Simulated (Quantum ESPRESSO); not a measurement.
# Collinear magnetic orders of Mn2Sb with Quantum ESPRESSO

A self-consistent run ends on one state, which hangs on the start. Several orders of Mn2Sb are started in Quantum ESPRESSO and their energies compared.

Main program and level: Quantum ESPRESSO 7.5; PBEsol; plane waves with GBRV 1.5 PBEsol potentials, no spin-orbit coupling.

## (1) Starting point

Symmetry: P4/nmm, No. 129, tetragonal system. Conventional cell: a = 4.078 Å, b = 4.078 Å, c = 6.557 Å, α = 90.00°, β = 90.00°, γ = 90.00°. Nearest to Mn lie 4 Sb at 2.74 Å and 8 Mn at 2.79 to 2.88 Å. Nearest to Mn lie 4 Mn at 2.79 Å and 5 Sb at 2.83 to 2.88 Å. Nearest to Sb lie 9 Mn at 2.74 to 2.88 Å. Farther neighbours are not listed.

The cell comes from the Crystallography Open Database.

## (2) Run 1, typed as ferro ++++

The signs are those of the starting moments on the seeded atoms, the atoms that are given a moment.

The input, pw.in:

```
&CONTROL
  calculation = 'scf'
  prefix = 'pwscf'
  outdir = './tmp'
  pseudo_dir = './pseudo'
  disk_io = 'nowf'
/
&SYSTEM
  ibrav = 0
  nat = 6
  ntyp = 2
  ecutwfc = 40
  ecutrho = 280
  nbnd = 64
  occupations = 'smearing'
  smearing = 'fd'
  degauss = 0.00734986
  nspin = 2
  starting_magnetization(1) = 0.2333
  starting_magnetization(2) = 0
/
&ELECTRONS
  conv_thr = 1.2d-08
  electron_maxstep = 150
  mixing_beta = 0.3
/
ATOMIC_SPECIES
Mn     54.9380 mn_pbesol_v1.5.uspp.F.UPF
Sb    121.7600 sb_pbesol_v1.4.uspp.F.UPF
CELL_PARAMETERS angstrom
   4.0780000000    0.0000000000    0.0000000000
   0.0000000000    4.0780000000    0.0000000000
   0.0000000000    0.0000000000    6.5570000000
ATOMIC_POSITIONS crystal
Mn      0.0000000000    0.0000000000    0.0000000000
Mn      0.5000000000    0.5000000000    0.0000000000
Mn      0.5000000000    0.0000000000    0.2897000000
Mn      0.0000000000    0.5000000000    0.7103000000
Sb      0.5000000000    0.0000000000    0.7207000000
Sb      0.0000000000    0.5000000000    0.2793000000
K_POINTS automatic
6 6 6 0 0 0
```

The run is started by

```console
> OMP_NUM_THREADS=1 mpirun -n 4 pw.x -nk 4 -in pw.in > pw.out
```

The program printed:

```text
Program PWSCF v.7.5 starts

     Message from routine setup:
     using ibrav=0 with symmetry is DISCOURAGED, use correct ibrav instead

     K-points division:     npool     =       4
     Subspace diagonalization in iterative solution of the eigenvalue problem:

     G-vector sticks info
     --------------------
     sticks:   dense  smooth     PW     G-vecs:    dense   smooth      PW
     Sum        1321     749    225                58185    25189    4195

     Using Slab Decomposition

     bravais-lattice index     =            0
     lattice parameter (alat)  =       7.7063  a.u.
     unit-cell volume          =     735.8617 (a.u.)^3
     number of atoms/cell      =            6
     number of atomic types    =            2
     number of electrons       =        90.00
     number of Kohn-Sham states=           64
     kinetic-energy cutoff     =      40.0000  Ry
     charge density cutoff     =     280.0000  Ry
     scf convergence threshold =      1.2E-08
     mixing beta               =       0.3000
     number of iterations used =            8  plain     mixing
     Exchange-correlation= SLA  PW   PSX  PSC
                           (   1   4  10   8   0   0   0)

     celldm(1)=   7.706303  celldm(2)=   0.000000  celldm(3)=   0.000000
     celldm(4)=   0.000000  celldm(5)=   0.000000  celldm(6)=   0.000000

     crystal axes: (cart. coord. in units of alat)
               a(1) = (   1.000000   0.000000   0.000000 )
               a(2) = (   0.000000   1.000000   0.000000 )
               a(3) = (   0.000000   0.000000   1.607896 )

     reciprocal axes: (cart. coord. in units 2 pi/alat)
               b(1) = (  1.000000  0.000000  0.000000 )
               b(2) = (  0.000000  1.000000  0.000000 )
               b(3) = (  0.000000  0.000000  0.621931 )

     PseudoPot. # 1 for Mn read from file:
     mn_pbesol_v1.5.uspp.F.UPF
     Pseudo is Ultrasoft + core correction, Zval = 15.0
     Generated by new atomic code, or converted to UPF format
     Using radial grid of  859 points,  6 beta functions with:
                l(1) =   0
                l(2) =   0
                l(3) =   1
                l(4) =   1
                l(5) =   2
                l(6) =   2
     Q(r) pseudized with  8 coefficients,  rinner =    0.950   0.950   0.950
                                                       0.950   0.950

     PseudoPot. # 2 for Sb read from file:
     sb_pbesol_v1.4.uspp.F.UPF
     Pseudo is Ultrasoft + core correction, Zval = 15.0
     Generated by new atomic code, or converted to UPF format
     Using radial grid of  891 points,  6 beta functions with:
                l(1) =   0
                l(2) =   0
                l(3) =   1
                l(4) =   1
                l(5) =   2
                l(6) =   2
     Q(r) pseudized with  8 coefficients,  rinner =    1.350   1.350   1.350
                                                       1.350   1.350

     atomic species   valence    mass     pseudopotential
     Mn               15.00    54.93800     Mn( 1.00)
     Sb               15.00   121.76000     Sb( 1.00)

     Starting magnetic structure
     atomic species   magnetization
     Mn              0.233
     Sb              0.000

     16 Sym. Ops., with inversion, found ( 8 have fractional translation)

   Cartesian axes

     site n.     atom                  positions (alat units)
         1        Mn     tau(   1) = (   0.0000000   0.0000000   0.0000000  )
         2        Mn     tau(   2) = (   0.5000000   0.5000000   0.0000000  )
         3        Mn     tau(   3) = (   0.5000000   0.0000000   0.4658075  )
         4        Mn     tau(   4) = (   0.0000000   0.5000000   1.1420885  )
         5        Sb     tau(   5) = (   0.5000000   0.0000000   1.1588107  )
         6        Sb     tau(   6) = (   0.0000000   0.5000000   0.4490854  )

     number of k points=    40  Fermi-Dirac smearing, width (Ry)=  0.0073
                       cart. coord. in units 2pi/alat
        k(    1) = (   0.0000000   0.0000000   0.0000000), wk =   0.0046296
        k(    2) = (   0.0000000   0.0000000   0.1036551), wk =   0.0092593
        k(    3) = (   0.0000000   0.0000000   0.2073103), wk =   0.0092593
        k(    4) = (   0.0000000   0.0000000  -0.3109654), wk =   0.0046296
        k(    5) = (   0.0000000   0.1666667   0.0000000), wk =   0.0185185
        [... 35 further k-points ...]

     Dense  grid:    58185 G-vectors     FFT dimensions: (  48,  48,  72)

     Smooth grid:    25189 G-vectors     FFT dimensions: (  32,  32,  50)

     Check: negative core charge=   -0.000042
     Generating pointlists ...
     new r_m :   0.2772 (alat units)  2.1364 (a.u.) for type    1
     new r_m :   0.2772 (alat units)  2.1364 (a.u.) for type    2

     Initial potential from superposition of free atoms

     starting charge      85.9997, renormalised to      90.0000
     Starting wfcs are   70 randomized atomic wfcs

     Self-consistent Calculation

     iteration #  1     ecut=    40.00 Ry     beta= 0.30
     Davidson diagonalization with overlap
     ethr =  1.00E-02,  avg # of iterations =  4.3

     total energy              =   -1209.57035150 Ry
     estimated scf accuracy    <      14.75134716 Ry

     total magnetization       =     8.37 Bohr mag/cell
     absolute magnetization    =     8.62 Bohr mag/cell

     iteration #  2     ecut=    40.00 Ry     beta= 0.30
     Davidson diagonalization with overlap
     ethr =  1.00E-02,  avg # of iterations =  2.9

     total energy              =   -1209.21710571 Ry
     estimated scf accuracy    <      35.72524358 Ry

     total magnetization       =     8.24 Bohr mag/cell
     absolute magnetization    =     8.35 Bohr mag/cell

     iteration #  3     ecut=    40.00 Ry     beta= 0.30
     Davidson diagonalization with overlap
     ethr =  1.00E-02,  avg # of iterations =  2.0

     total energy              =   -1211.45096810 Ry
     estimated scf accuracy    <      46.52383784 Ry

     total magnetization       =     2.69 Bohr mag/cell
     absolute magnetization    =     2.89 Bohr mag/cell

     [... further iterations left out ...]

     iteration # 14     ecut=    40.00 Ry     beta= 0.30
     Davidson diagonalization with overlap
     ethr =  3.11E-08,  avg # of iterations =  1.6

     negative rho (up, down):  0.000E+00 1.048E-04

     total energy              =   -1213.42566990 Ry
     estimated scf accuracy    <       0.00001118 Ry

     total magnetization       =    12.90 Bohr mag/cell
     absolute magnetization    =    13.57 Bohr mag/cell

     iteration # 15     ecut=    40.00 Ry     beta= 0.30
     Davidson diagonalization with overlap
     ethr =  1.24E-08,  avg # of iterations =  2.7

     negative rho (up, down):  0.000E+00 1.049E-04

     total energy              =   -1213.42567735 Ry
     estimated scf accuracy    <       0.00000025 Ry

     total magnetization       =    12.92 Bohr mag/cell
     absolute magnetization    =    13.59 Bohr mag/cell

     iteration # 16     ecut=    40.00 Ry     beta= 0.30
     Davidson diagonalization with overlap
     ethr =  2.77E-10,  avg # of iterations =  3.1

     negative rho (up, down):  0.000E+00 1.046E-04

     total energy              =   -1213.42567790 Ry
     estimated scf accuracy    <       0.00000011 Ry

     total magnetization       =    12.92 Bohr mag/cell
     absolute magnetization    =    13.60 Bohr mag/cell

     iteration # 17     ecut=    40.00 Ry     beta= 0.30
     Davidson diagonalization with overlap
     ethr =  1.26E-10,  avg # of iterations =  2.0

     negative rho (up, down):  0.000E+00 1.045E-04

     Magnetic moment per site  (integrated on atomic sphere of radius R)
     atom   1 (R=0.277)  charge= 13.7422  magn=  2.7895
     atom   2 (R=0.277)  charge= 13.7422  magn=  2.7895
     atom   3 (R=0.277)  charge= 13.5844  magn=  3.6041
     atom   4 (R=0.277)  charge= 13.5844  magn=  3.6041
     atom   5 (R=0.277)  charge= 12.3682  magn= -0.0908
     atom   6 (R=0.277)  charge= 12.3682  magn= -0.0908

     End of self-consistent calculation

     [... lines left out ...]
     the Fermi energy is    13.6090 ev

!    total energy              =   -1213.42567798 Ry
     estimated scf accuracy    <          7.2E-09 Ry
     smearing contrib. (-TS)   =      -0.01446723 Ry
     internal energy E=F+TS    =   -1213.41121075 Ry

     The total energy is F=E-TS. E is the sum of the following terms:
     one-electron contribution =    -623.14125723 Ry
     hartree contribution      =     356.34582218 Ry
     xc contribution           =    -192.78497209 Ry
     ewald contribution        =    -753.83080361 Ry

     total magnetization       =    12.92 Bohr mag/cell
     absolute magnetization    =    13.60 Bohr mag/cell

     convergence has been achieved in  17 iterations

=------------------------------------------------------------------------------=
   JOB DONE.
=------------------------------------------------------------------------------=
```

Wall time 2 min (4 MPI ranks of Arm Neoverse V1, shared host); peak memory 0.76 GiB; 7.8 min of CPU time.

Spin moment in the atom's sphere by atom:

```csv
atom,spin moment in the atom's sphere (μB)
Mn1,2.79
Mn2,2.79
Mn3,3.60
Mn4,3.60
Sb5,-0.09
Sb6,-0.09
```

Numbers from this step:

```
smearing term TS       : 0.1968 eV
magnetization          : 12.92 μB
absolute magnetization : 13.60 μB
final state            : ferromagnetic
```

Spin density in the ac plane at fractional y = 0.000, with atoms of Mn and Sb within 0.2 Å of it.

Values in e/Å³, 22 rows by 14 columns, each cell a mean:
```
3.5 2.0 0.6 0.1 0.0 0.0 0.0 0.0 0.0 0.0 0.1 0.3 1.1 2.8
1.3 0.7 0.3 0.1 0.0 0.0 0.0 0.0 0.0 0.0 0.0 0.1 0.4 1.0
0.3 0.2 0.1 0.0 0.0 0.0 0.0 0.0 0.0 0.0 0.0 0.1 0.1 0.2
0.1 0.0 0.0 0.0 0.0 0.0 0.0 0.0 0.0 0.0 0.0 0.0 0.0 0.1
0.0 0.0 0.0 0.0 0.0 0.0 0.0 0.0 0.0 0.0 0.0 0.0 0.0 0.0
0.0 0.0 0.0 0.0 0.0 0.0 0.0 0.0 0.0 0.0 0.0 0.0 0.0 0.0
0.0 0.0 0.0 0.0 0.0 0.0 0.0 0.0 0.0 0.0 0.0 0.0 0.0 0.0
0.0 0.0 0.0 0.0 0.0 0.0 0.0 0.0 0.0 0.0 0.0 0.0 0.0 0.0
0.0 0.0 0.0 0.0 0.0 0.0 0.0 0.0 0.0 0.0 0.0 0.0 0.0 0.0
0.0 0.0 0.0 0.0 0.0 0.0 0.0 0.0 0.0 0.0 0.0 0.0 0.0 0.0
0.0 0.0 0.0 0.0 0.0 0.0 0.0 0.0 0.0 0.0 0.0 0.0 0.0 0.0
0.0 0.0 0.0 0.0 0.0 0.0 0.1 0.1 0.1 0.0 0.0 0.0 0.0 0.0
0.0 0.0 0.0 0.0 0.1 0.2 0.3 0.3 0.2 0.1 0.1 0.0 0.0 0.0
0.0 0.0 0.0 0.1 0.2 0.5 1.1 1.4 0.8 0.3 0.1 0.0 0.0 0.0
0.0 0.0 0.0 0.1 0.3 1.3 3.5 4.5 2.5 0.7 0.2 0.1 0.0 0.0
0.0 0.0 0.0 0.1 0.4 1.7 4.6 5.4 3.4 0.9 0.2 0.1 0.0 0.0
0.0 0.0 0.0 0.1 0.2 0.9 2.6 3.4 1.9 0.6 0.1 0.0 0.0 0.0
0.0 0.0 0.0 0.0 0.1 0.3 0.7 0.8 0.5 0.2 0.1 0.0 0.0 0.0
0.1 0.1 0.1 0.0 0.0 0.1 0.1 0.2 0.1 0.1 0.0 0.0 0.1 0.1
0.7 0.4 0.2 0.0 0.0 0.0 0.0 0.0 0.0 0.0 0.0 0.1 0.2 0.5
2.7 1.5 0.5 0.1 0.0 0.0 0.0 0.0 0.0 0.0 0.0 0.2 0.8 2.1
4.3 3.0 0.8 0.2 0.0 0.0 0.0 0.0 0.0 0.0 0.1 0.3 1.5 3.9
```
Columns run along a (4.1 Å), rows up along c (6.6 Å). Atoms in or near the plane, at fractional coordinates: Mn at (0.00, 0.00), Mn at (0.50, 0.29), Sb at (0.50, 0.72).

Valence density in the ac plane at fractional y = 0.000, with atoms of Mn and Sb within 0.2 Å of it. It is the smooth field of the valence electrons, not physical close to the nuclei.

Values in e/Å³, 22 rows by 14 columns, each cell a mean:
```
17 11  2  0  0  0  0  0  0  0  0  1  5 15
 7  3  1  0  0  0  0  0  0  0  0  0  2  5
 1  1  0  0  0  0  1  1  0  0  0  0  0  1
 0  0  0  0  1  1  2  2  2  1  0  0  0  0
 0  0  0  0  1  3  7  8  5  2  1  0  0  0
 0  0  0  0  1  5 12 15  9  3  1  0  0  0
 0  0  0  0  1  5 11 13  8  3  1  0  0  0
 0  0  0  0  1  2  5  6  4  1  0  0  0  0
 0  0  0  0  0  1  1  1  1  1  0  0  0  0
 0  0  0  0  0  0  0  1  0  0  0  0  0  0
 0  0  0  0  0  0  0  0  0  0  0  0  0  0
 0  0  0  0  0  0  0  0  0  0  0  0  0  0
 0  0  0  0  0  0  1  1  1  0  0  0  0  0
 0  0  0  0  0  2  4  6  3  1  0  0  0  0
 0  0  0  0  1  5 15 16 11  3  0  0  0  0
 0  0  0  0  1  7 17 13 14  3  0  0  0  0
 0  0  0  0  1  4 12 15  8  2  0  0  0  0
 0  0  0  0  0  1  2  3  2  1  0  0  0  0
 0  0  0  0  0  0  0  1  0  0  0  0  0  0
 3  2  1  0  0  0  0  0  0  0  0  0  1  2
14  8  2  0  0  0  0  0  0  0  0  1  4 11
13 14  3  1  0  0  0  0  0  0  0  1  7 17
```
Columns run along a (4.1 Å), rows up along c (6.6 Å). Atoms in or near the plane, at fractional coordinates: Mn at (0.00, 0.00), Mn at (0.50, 0.29), Sb at (0.50, 0.72).

[end of part 1 of 2]

[Logs and program files are shortened in this print: banners, set-up blocks, solver, clock and traceback lines can be left out without a mark of their own.]

[Logs are printed without paths, hosts, clocks, repeated set-up lines and the standing remarks that a program may print on its own settings, such as how far it seeks lower states.]

[Hosts, paths, dates, database ids (printed as entryN), source tags and the programs' standing remarks are cut or masked in the printed files.]

[Where a cell is said to come from a database of computed structures, the database is the Materials Project.]
